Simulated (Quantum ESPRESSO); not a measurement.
# Calculated records

### K K ELNES/XANES of K2Se (Fm-3m) from DFT

The structure is cubic, space group Fm-3m (No. 225). Conventional cell: a = 7.676 Å, b = 7.676 Å, c = 7.676 Å, α = 90.00°, β = 90.00°, γ = 90.00°. Nearest to Se lie 8 K at 3.32 Å. Nearest to K lie 4 Se at 3.32 Å. Farther neighbours and most contacts between anions are not listed.

```xyz
3
Lattice="0.0000 3.8380 3.8380 3.8380 0.0000 3.8380 3.8380 3.8380 0.0000" Properties=species:S:1:pos:R:3 pbc="T T T"
Se    0.0000    0.0000    0.0000
K     5.7570    5.7570    5.7570
K     1.9190    1.9190    1.9190
```

- method: X-ray absorption near-edge structure, plane-wave PAW PBEsol, one-electron final states by a Lanczos continued fraction (and 3 further levels or steps)
- program: Quantum ESPRESSO 7.5
- settings of one run: absorber element K, edge K, core hole FCH, operator dipole, 5×5×5 k-mesh, broadening Lorentzian half width 0.4 eV, core width tabulated 0.74 eV, cutoff 45 Ry, hole distance 5.428 Å
- notes: The holes are only 5.4 Å apart, so the shape is probably not converged with cell size; no larger cell was run here. The structure is a published determination, not relaxed.
- absorber and edge: K K, atom 2 of the ground-state input (counted from 1)
- surroundings: 4 Se at 3.32 Å (tetrahedral, site symmetry -43m)
- highest intensity below 24 eV: 10.4 eV above the zero, height 2.24
- photon energy of the zero, with the added terms: 3598.3 eV (raw 3618.1 eV; PBEsol puts this hole about 5 eV below PBE, itself good to a few eV)

The K K edge of atom 2, with 4 Se at 3.32 Å (tetrahedral, site symmetry -43m), has its highest intensity of the first 24 eV at 10.4 eV above the zero, near 3609 eV in photon energy (PBEsol puts this hole about 5 eV below PBE, itself good to a few eV), 2.2 times the mean level of the first 20 eV (Lorentzian half width 0.4 eV). With each curve scaled to its own mean, the area from −2 to 6 eV with the hole is 5.4 against 4.8, and the centre of weight from −1 to 20 eV moves by -0.4 eV (first and strongest maxima below 20 eV: 1.7 eV (0.53), 5.0 eV (1.63), 11.4 eV (2.29) and 12.5 eV (1.63) without the hole, 4.6 eV (2.12), 10.4 eV (2.24) and 17.3 eV (1.19) with it); the shape changes all the same, by 26 % r.m.s.

Wall times in the study that this comes from, which may hold more runs than are used here (PBEsol, K2Se, 3 atoms), on shared hosts:

| program | run | k-mesh | cutoff | core hole | hardware | wall time |
| --- | --- | --- | --- | --- | --- | --- |
| Quantum ESPRESSO's pw.x | SCF | 6×6×6 | 45 Ry | – | 4 MPI ranks of Arm Neoverse V1 | 12 s |
| Quantum ESPRESSO's xspectra.x | absorption spectrum | 5×5×5 | 45 Ry | – | 4 MPI ranks of Arm Neoverse V1 | 40 s |
| Quantum ESPRESSO's xspectra.x | a stored spectrum broadened anew | 5×5×5 | 45 Ry | – | 1 thread of Arm Neoverse V1 | 1.9 s |
| Quantum ESPRESSO's pw.x | SCF | 4×4×4 | 45 Ry | – | 4 MPI ranks of Arm Neoverse V1 | 8.1 s |
| Quantum ESPRESSO's ld1.x | pseudopotential | – | – | FCH | 1 thread of Arm Neoverse V1 | 0.78 s |
| Quantum ESPRESSO's pw.x | SCF | 4×4×4 | 45 Ry | FCH | 4 MPI ranks of Arm Neoverse V1 | 10 s |
| Quantum ESPRESSO's xspectra.x | absorption spectrum | 5×5×5 | 45 Ry | FCH | 4 MPI ranks of Arm Neoverse V1 | 46 s |
| Quantum ESPRESSO's xspectra.x | a stored spectrum broadened anew | 5×5×5 | 45 Ry | FCH | 1 thread of Arm Neoverse V1 | 2 s |
| Quantum ESPRESSO's pw.x | SCF | 4×4×4 | 45 Ry | XCH | 4 MPI ranks of Arm Neoverse V1 | 10 s |

Each time is that of one step. Some steps read the files of earlier runs, which need not all be listed here.

[Logs are printed without paths, hosts, clocks, repeated set-up lines and the standing remarks that a program may print on its own settings, such as how far it seeks lower states.]

[Hosts, paths, dates, database ids (printed as entryN), source tags and the programs' standing remarks are cut or masked in the printed files.]

[Lists of maxima count a maximum above −3 eV only where it reaches 4 % of the highest in the window and stands out from its surroundings by 2 % of it (1.5 % where it reaches 55 %); shoulders and weaker maxima are passed over, and of the rest the first, up to two pre-edge ones and the few strongest are named.]
